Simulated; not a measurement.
Entries from a set of simulations; values are calculated unless marked as measured.

**AlPt (Pm-3m): relaxing the cell for a phonon run**

Symmetry: Pm-3m, No. 221, cubic system. The conventional cell has a = 3.039 Å, b = 3.039 Å, c = 3.039 Å, α = 90.00°, β = 90.00°, γ = 90.00°. Nearest to Al lie 8 Pt at 2.63 Å. Nearest to Pt lie 8 Al at 2.63 Å. Farther neighbours are not listed.

```xyz
2
Lattice="3.0387 0.0000 0.0000 0.0000 3.0387 0.0000 0.0000 0.0000 3.0387" Properties=species:S:1:pos:R:3 pbc="T T T"
Al    0.0000    0.0000    0.0000
Pt    1.5193    1.5193    1.5193
```

| Property | Result |
| --- | --- |
| method | DFT LDA, scalar-relativistic, plane waves, PAW |
| program | unnamed code |
| settings of one run | cutoff 420 eV, 16×16×16 k-mesh, Methfessel-Paxton occupations, smearing width 0.2 eV |
| cost | 4 runs, 15 s in all on 4 threads of Arm Neoverse N1, shared host (the runs of this entry) |
| notes | The runs are without spin polarisation, although the cell has an odd electron count. Spin-orbit coupling is left out, which can matter for the heavy elements here. |
| space group after relaxation (within 0.01 Å) | Pm-3m |
| lattice constant a | 3.039 Å |
| lattice constant b | 3.039 Å |
| lattice constant c | 3.039 Å |
| volume per atom | 14.0 Å³ |

The forces vanish by symmetry and the pressure is 0.000 GPa, within the tolerances set. The cell now holds 14.03 Å³/atom. The relaxation keeps the symmetry of its start, so it says nothing on stability against lower symmetry.

[Logs are printed without paths, hosts, clocks, repeated set-up lines and the standing remarks that a program may print on its own settings, such as how far it seeks lower states.]

[Hosts, paths, dates, database ids (printed as entryN), source tags and the programs' standing remarks are cut or masked in the printed files.]
